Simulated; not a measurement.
# GeSe (Pnma): band gap by G0W0 on HSE06

How far does one-shot GW move the HSE06 gap of GeSe (Pnma)?

Program: the unnamed code. Level of theory: HSE06, then G0W0 on it, plane waves, PAW. Results are calculated unless marked as measured.

The database entry behind the starting cell differs from later determinations by our own check (about 0.3 % short), so it need not match the best structure at ambient conditions.

## (1) Starting point

It takes space group Pnma (No. 62, orthorhombic). Conventional cell: a = 10.790 Å, b = 3.820 Å, c = 4.380 Å, α = 90.00°, β = 90.00°, γ = 90.00°. Nearest to Ge lie 3 Se at 2.54 to 2.58 Å. Se has 3 Ge at 2.54 to 2.58 Å nearest. Farther neighbours and most contacts between anions are not listed.

The cell and positions come from the Crystallography Open Database and are kept as given unless a step says otherwise. The default PAW set here is soft_2. Its files were made with PBE.

## (2) HSE06 levels on the mesh and at listed points

HSE06 mixes in a quarter of exact exchange at short range.

This step: DFT, HSE06, plane waves, PAW.

Contents of input.yaml:

```yaml
crystal:
  lattice:
    - [10.79, 0.0, 0.0]
    - [0.0, 3.82, 0.0]
    - [0.0, 0.0, 4.38]
  atoms:
    - { symbol: Ge, position: [0.121, 0.75, 0.894] }
    - { symbol: Ge, position: [0.621, 0.75, 0.606] }
    - { symbol: Ge, position: [0.379, 0.25, 0.394] }
    - { symbol: Ge, position: [0.879, 0.25, 0.106] }
    - { symbol: Se, position: [0.852, 0.75, 0.497] }
    - { symbol: Se, position: [0.352, 0.75, 0.003] }
    - { symbol: Se, position: [0.648, 0.25, 0.997] }
    - { symbol: Se, position: [0.148, 0.25, 0.503] }
kpoints:
  mp_grid: { grid: [2, 4, 4] }
  band_path:
    path:
      - [0.0, 0.0, 0.0]
      - [0.5, 0.0, 0.0]
      - [0.5, 0.5, 0.0]
      - [0.0, 0.5, 0.0]
      - [0.0, 0.0, 0.5]
      - [0.5, 0.0, 0.5]
      - [0.5, 0.5, 0.5]
      - [0.0, 0.5, 0.5]
      - [0.0, 0.0, 0.3333333333]
    npoints: 1
hamiltonian:
  xc: hse06
scf:
  occupations: { method: fixed }
  n_extra_bands: 6
output:
  eigenvalues: true
```

Command:

```bash
$ dft run input.yaml --threads 3 --pin off --max-ram 92160MiB --backend cuda --events-out ev --progress --plain --runs-dir out --devices 1 --max-vram 13GiB  # rebuilt from the run's record
```

Numbers of over 12 decimals in the logs are rounded to 6 here.

What it wrote:

```text
scf.n_extra_bands = 6 over 60 filled bands (N_el = 120.0): the run solves 66 bands
GPUs: using 1 of 1 available (devices: 1).
Engine: dft, x86_64-unknown-linux-gnu
Pseudopotentials: kind: paw
Pseudopotential: Ge, paw, valence charge 14, recommended cutoff 420 eV (normal), Ge.paw
Pseudopotential: Se, paw, valence charge 16, recommended cutoff 420 eV (normal), Se.paw
Functional definition: HSE06
  parameter a = 0.25
  parameter omega = 0.11/bohr
  exchange = pbe_x - a*pbe_x_sr(omega) + a*exact_x_sr(omega)
  correlation = pbe_c
davidson cushion auto → on  (no smearing: the cushion is to keep the highest requested band from converging to the state above it; pin scf.eigensolver.cushion to override)
device memory: the entry about to start is reckoned to put 3.1 GiB on a device that reports 65.0 GiB free (of which the cap on the GPU budget leaves the run 13.0 GiB)
GPU FFT provider: cuFFT
GPU libraries: cuBLAS 13.8.2, cuFFT 12.4.0, cuSOLVER 12.3.4
Crystal: 8 atoms, lattice volume = 180.534 Å³
Basis set: ecut = 420 eV, 3547 PW (Γ)
Bands: 66, of which v1, the nominal top of the filled ones, is band 60 counted from 1 (59 counted from 0)
Symmetry: 8 space group operations
Space group: Pnma (ITA 62), of the structure as read, at distance tolerance 5.7e-5 Å
k-points: 18 of 32
Non-local potential: Ge, projectors of the file, l = 0: 2, l = 1: 2, l = 2: 3, l = 3: 1
Non-local potential: Se, projectors of the file, l = 0: 2, l = 1: 2, l = 2: 3, l = 3: 1
PAW form: soft (Blöchl's): semilocal exchange-correlation on the pseudo side does not see the compensation charge
PAW frozen core: Ge, regenerated for the run's functional, and the local potential with it (the file was generated under x = pbe(κ = 0.804, μ = 0.219515), c = pbe(β = 0.066725))
PAW frozen core: Se, regenerated for the run's functional, and the local potential with it (the file was generated under x = pbe(κ = 0.804, μ = 0.219515), c = pbe(β = 0.066725))
PAW one-centre angular grid: Ge, 590 points (default); XC on 64 Gauss nodes
PAW one-centre angular grid: Se, 590 points (default); XC on 64 Gauss nodes
Initial density: superposition of atomic densities (neutral atoms: chi_scale 0, normalization atom), corrected by the library's trained network
Initial wavefunctions: pseudopotential atomic-orbital guess
GPU buffer pool allocated for 60750 grid points (all kernels)
GPU transforms: local potential and band sums: pruned to the plane-wave sphere, on 75×25×30
Functional: x = pbe(κ = 0.804, μ = 0.219515), c = pbe(β = 0.066725), warm-up for x = pbe(κ = 0.804, μ = 0.219515) + 0.25 (exact − pbe) at short range (hse, ω = 0.207870 Å⁻¹), c = pbe(β = 0.066725); HSE06 as pw.x's `hse` composes it (authors' and Libxc's form: `xc: wpbeh`)
SCF iter   1: F=—  HF=-39057.958226 eV  |F-HF|=—  |Δ(HF+E_count)|=         —  Δρ=1.30e-3  dr2=3.61e-3  ethr=1.77e-3  ⟨swp⟩=5.9  Hψ=4560  notcnv=0
preconditioner: auto → none  [insulator: Δε(μ)=0.721 eV  Ē_g=17.653 eV  n_scr=56 (ndim 8)  ℏωp=24.7 eV  f_vac=0.000]
SCF iter   2: F=—  HF=-39057.959609 eV  |F-HF|=—  |Δ(HF+E_count)|=   1.38e-3  Δρ=6.58e-4  dr2=5.95e-4  ethr=3.00e-6  ⟨swp⟩=4.2  Hψ=4201  notcnv=0  defer=2
SCF iter   3: F=—  HF=-39057.959866 eV  |F-HF|=—  |Δ(HF+E_count)|=   2.56e-4  Δρ=3.31e-4  dr2=1.10e-4  ethr=4.96e-7  ⟨swp⟩=3.1  Hψ=2976  notcnv=0
SCF iter   4: F=-39057.960041 eV  HF=-39057.960030 eV  |F-HF|=1.07e-5  |Δ(HF+E_count)|=   1.65e-4  Δρ=1.57e-4  dr2=3.74e-5  ethr=9.20e-8  ⟨swp⟩=3.0  Hψ=3436  notcnv=0
SCF 1 stopped early in 4 iterations: F = -39057.960041 eV  dr2 = 3.74e-5
  greatest PAW one-centre occupation: 1.000 electrons in one spin orbital (limit 2), on the Se atom at site 6 (counted from 0), in its partial waves of l = 2
device memory: the entry about to start is reckoned to put 3.8 GiB (of the 3.9 GiB reckoned in all, the device holds 0.1 GiB already) on a device that reports 63.4 GiB free (of which the cap on the GPU budget leaves the run 12.9 GiB)
GPU FFT provider: cuFFT
GPU libraries: cuBLAS 13.8.2, cuFFT 12.4.0, cuSOLVER 12.3.4
Initial density: handed on by an earlier stage of this run
Initial wavefunctions: those handed on with the density
GPU buffer pool allocated for 60750 grid points (all kernels)
GPU transforms: local potential and band sums: pruned to the plane-wave sphere, on 75×25×30
Functional: x = pbe(κ = 0.804, μ = 0.219515) + 0.25 (exact − pbe) at short range (hse, ω = 0.207870 Å⁻¹), c = pbe(β = 0.066725); HSE06 as pw.x's `hse` composes it (authors' and Libxc's form: `xc: wpbeh`)
Exchange kernel: α = 0.2500, screened, ω = 0.2079 Å⁻¹, Wigner–Seitz truncation, v(0) = 1039.0807 eV·Å³, q-mesh 2×4×4, nearest image of the exchange supercell L = 15.28 Å, pair-density grid 48×18×20, without the augmentation charges, whose exchange is taken in its separable form by FFT convolution over the k-point mesh (sized by the pseudopotential files, 75×25×30 at the most), smooth part of the exact exchange by density-matrix convolution in up to 4.66 GiB of GPU memory as planned if the GPU has room (build and FFT work areas not counted)
Frozen-core exchange: fock
SCF iter   1: F=—  HF=-39067.002577 eV  |F-HF|=—  |Δ(HF+E_count)|=         —  Δρ=8.87e-3  dr2=7.30e-2  ethr=3.11e-7  ⟨swp⟩=7.2  Hψ=6398  notcnv=0
preconditioner: auto → none  [insulator: Δε(μ)=1.256 eV  Ē_g=9.535 eV  n_scr=56 (ndim 8)  ℏωp=17.5 eV  f_vac=0.000]
SCF iter   2: F=—  HF=-39066.938310 eV  |F-HF|=—  |Δ(HF+E_count)|=   6.43e-2  Δρ=2.91e-3  dr2=1.38e-2  ethr=3.11e-7  ⟨swp⟩=4.1  Hψ=5005  notcnv=0
SCF iter   3: F=—  HF=-39066.936694 eV  |F-HF|=—  |Δ(HF+E_count)|=   1.62e-3  Δρ=1.15e-3  dr2=5.07e-3  ethr=3.11e-7  ⟨swp⟩=4.0  Hψ=3661  notcnv=0
SCF iter   4: F=—  HF=-39066.972160 eV  |F-HF|=—  |Δ(HF+E_count)|=   3.55e-2  Δρ=1.18e-3  dr2=1.61e-3  ethr=3.11e-7  ⟨swp⟩=4.0  Hψ=4976  notcnv=0
SCF iter   5: F=—  HF=-39066.971399 eV  |F-HF|=—  |Δ(HF+E_count)|=   7.60e-4  Δρ=1.24e-4  dr2=1.87e-4  ethr=3.11e-7  ⟨swp⟩=4.0  Hψ=4022  notcnv=0
SCF iter   6: F=—  HF=-39066.972139 eV  |F-HF|=—  |Δ(HF+E_count)|=   7.40e-4  Δρ=1.90e-4  dr2=7.25e-5  ethr=5.16e-8  ⟨swp⟩=4.0  Hψ=3662  notcnv=0
iter 7 solved again at ethr=1.38e-9 eV; its pass at ethr=5.16e-8 eV (dr2=1.65e-6 eV) is discarded
SCF iter   7: F=-39066.972117 eV  HF=-39066.972118 eV  |F-HF|=8.16e-7  |Δ(HF+E_count)|=   2.12e-5  Δρ=3.33e-5  dr2=1.01e-5  ethr=1.38e-9  ⟨swp⟩=4.0  Hψ=6476  notcnv=0
SCF 2 stopped early in 7 iterations: F = -39066.972117 eV  dr2 = 1.01e-5
  greatest PAW one-centre occupation: 1.000 electrons in one spin orbital (limit 2), on the Se atom at site 7 (counted from 0), in its partial waves of l = 2
hybrid outer 1: dexx = +4.161e-2 eV, tail = 3.78e-4 eV
GPU FFT provider: cuFFT
GPU libraries: cuBLAS 13.8.2, cuFFT 12.4.0, cuSOLVER 12.3.4
GPU buffer pool allocated for 60750 grid points (all kernels)
GPU transforms: local potential and band sums: pruned to the plane-wave sphere, on 75×25×30
Exchange kernel: α = 0.2500, screened, ω = 0.2079 Å⁻¹, Wigner–Seitz truncation, v(0) = 1039.0807 eV·Å³, q-mesh 2×4×4, nearest image of the exchange supercell L = 15.28 Å, pair-density grid 48×18×20, without the augmentation charges, whose exchange is taken in its separable form by FFT convolution over the k-point mesh (sized by the pseudopotential files, 75×25×30 at the most), smooth part of the exact exchange by density-matrix convolution in up to 4.66 GiB of GPU memory as planned if the GPU has room (build and FFT work areas not counted)
Frozen-core exchange: fock
SCF iter   1: F=—  HF=-39066.972646 eV  |F-HF|=—  |Δ(HF+E_count)|=         —  Δρ=7.46e-5  dr2=1.15e-5  ethr=1.57e-6  ⟨swp⟩=2.4  Hψ=2641  notcnv=0
preconditioner: auto → none  [insulator: Δε(μ)=1.243 eV  Ē_g=9.530 eV  n_scr=56 (ndim 8)  ℏωp=17.5 eV  f_vac=0.000]
SCF iter   2: F=—  HF=-39066.972650 eV  |F-HF|=—  |Δ(HF+E_count)|=   4.76e-6  Δρ=2.85e-5  dr2=2.62e-6  ethr=7.70e-9  ⟨swp⟩=4.0  Hψ=4732  notcnv=0
SCF iter   3: F=—  HF=-39066.972655 eV  |F-HF|=—  |Δ(HF+E_count)|=   4.51e-6  Δρ=2.22e-5  dr2=8.87e-7  ethr=9.65e-10  ⟨swp⟩=4.2  Hψ=3499  notcnv=0  defer=6
SCF iter   4: F=—  HF=-39066.972656 eV  |F-HF|=—  |Δ(HF+E_count)|=   7.45e-7  Δρ=1.33e-5  dr2=3.38e-7  ethr=6.54e-10  ⟨swp⟩=4.0  Hψ=3108  notcnv=0  defer=9
iter 5 solved again at ethr=1.83e-11 eV; its pass at ethr=2.77e-10 eV (dr2=2.20e-8 eV) is discarded
SCF iter   5: F=-39066.972655 eV  HF=-39066.972655 eV  |F-HF|=2.81e-8  |Δ(HF+E_count)|=   5.27e-8  Δρ=2.91e-6  dr2=2.74e-8  ethr=1.83e-11  ⟨swp⟩=3.3  Hψ=5881  notcnv=0
SCF 3 converged in 5 iterations: F = -39066.972655 eV  dr2 = 2.74e-8
hybrid outer 2: dexx = +7.292e-6 eV, tail = 2.78e-7 eV, Δε = 2.38e-3 eV (about 1.11e-4 eV left of the loop's levels)
device memory: the entry about to start is reckoned to put 1.2 GiB on a device that reports 62.2 GiB free (of which the cap on the GPU budget leaves the run 13.0 GiB)
NSCF: frozen V_eff on 9 k-points
hybrid SCF converged: 2 outer / 12 inner (+4 warm-up), last move |dexx| = 7.29e-6 eV, tail = 2.78e-7 eV
Stability not checked: this state was not tested for a lower state beside it, because the functional holds exact exchange (a hybrid, or Hartree-Fock), whose exchange loop this test does not read (fock_operator; see scf.lower_state_search)
Free energy (F): -39066.972655 eV
Frozen-core exchange: fock
Harris-Foulkes:  -39066.972655 eV  (|F-HF|=2.81e-8)
Internal energy: -39066.972655 eV  (E = F + TS)
E sigma→0 (E₀):  -39066.972655 eV
Fermi energy:    8.459044 eV
--- Per-component energies (eV) ---
  E_band       = -2400.042782
  E_kinetic    = 906.020465
  E_local      = -18634.997058  (includes V_loc(G=0)·N_el)
  E_nonlocal   = -725.410243
  E_hartree    = 8699.173179
  E_xc         = -578.344164
  E_vxc        = -521.891455  (∫ρ·V_xc dr)
  E_exx        = -489.729712  (= α·E_x^exact, valence–valence)
  E_paw        = -15357.028193  (= ΣΔE_a)
  E_vpaw       = 157.357270  (= ΣTr[D̂ρ^β])
  E_aug_tail   = -0.001213  (compensation charges beyond the density's cutoff)
  E_ewald      = -12880.910302
  E_core_change = -5.745414  (= ΣΔE_core)
  E_smearing   = -0.000000  (= −TS)
  E_closure    = -0.000000  (closes the sum)
  Σ components = -39066.972655   (vs F -39066.972655, Δ=0.00e0)
--- Band table (eV; the first three rows and the last of 18) ---
  k-point 0: bands = [... 56 lower, 7.0263, 7.3243, 7.5991, 8.4590, 9.7028, 11.7912, 11.9261, 12.0390, ... 2 higher]
  k-point 1: bands = [... 56 lower, 6.9683, 7.4694, 8.1890, 8.3467, 10.1462, 10.6623, 11.2491, 11.6031, ... 2 higher]
  k-point 2: bands = [... 56 lower, 7.5773, 7.5773, 8.2246, 8.2246, 10.4321, 10.4321, 11.2496, 11.2496, ... 2 higher]
  k-point 17: bands = [... 56 lower, 6.8534, 6.8534, 6.8534, 6.8534, 11.7366, 11.7366, 11.7366, 11.7366, ... 2 higher]
```

The job ended after 39 s (1 × NVIDIA H100 80GB HBM3 (shared by 6 runs) with 3 threads of AMD EPYC 7R13 (Zen 3), shared host; peak memory 1.6 GiB; 63 s of CPU time).

This step gave:

| Property | Result |
| --- | --- |
| gap | 1.128 eV |
| valence top at | k = (0.000, 0.000, 0.333) |
| conduction bottom at | Γ |
| least direct gap | 1.244 eV |
| exact-exchange fraction | 0.25 |

Over mesh and listed points the gap is 1.128 eV, from k = (0.000, 0.000, 0.333) to k = Γ. The least direct gap found is 1.244 eV, at k = Γ. On the 2×4×4 mesh alone the same run gives 1.244 eV, so that mesh misses an edge of HSE06: 1.244 − 1.128 = +0.116 eV.

[end of part 1 of 2]

[Paths, hosts, dates, memory and timing lines, banners, echoed tables and standing remarks are left out of the program output.]

[Logs are printed without paths, hosts, clocks, repeated set-up lines and the standing remarks that a program may print on its own settings, such as how far it seeks lower states.]

[Runs of the session that timed out or met a known fault of the program may be left out.]

[Cells called generated may have been cut or substituted from an entry of the Crystallography Open Database or the Materials Project.]

[Hosts, paths, dates, database ids (printed as entryN), source tags and the programs' standing remarks are cut or masked in the printed files.]

[Where an RPA ε∞ is given, it is that of the G0W0 mesh and is not shown converged in it. Names of k-points follow the symmetry that the program found, which can be lower than the space group named. Band edges on a path are those of the sampled points; other points can move an edge, and change direct to indirect where valleys lie close.]

[Hybrid gaps are those of their k-mesh and are not shown converged in it.]
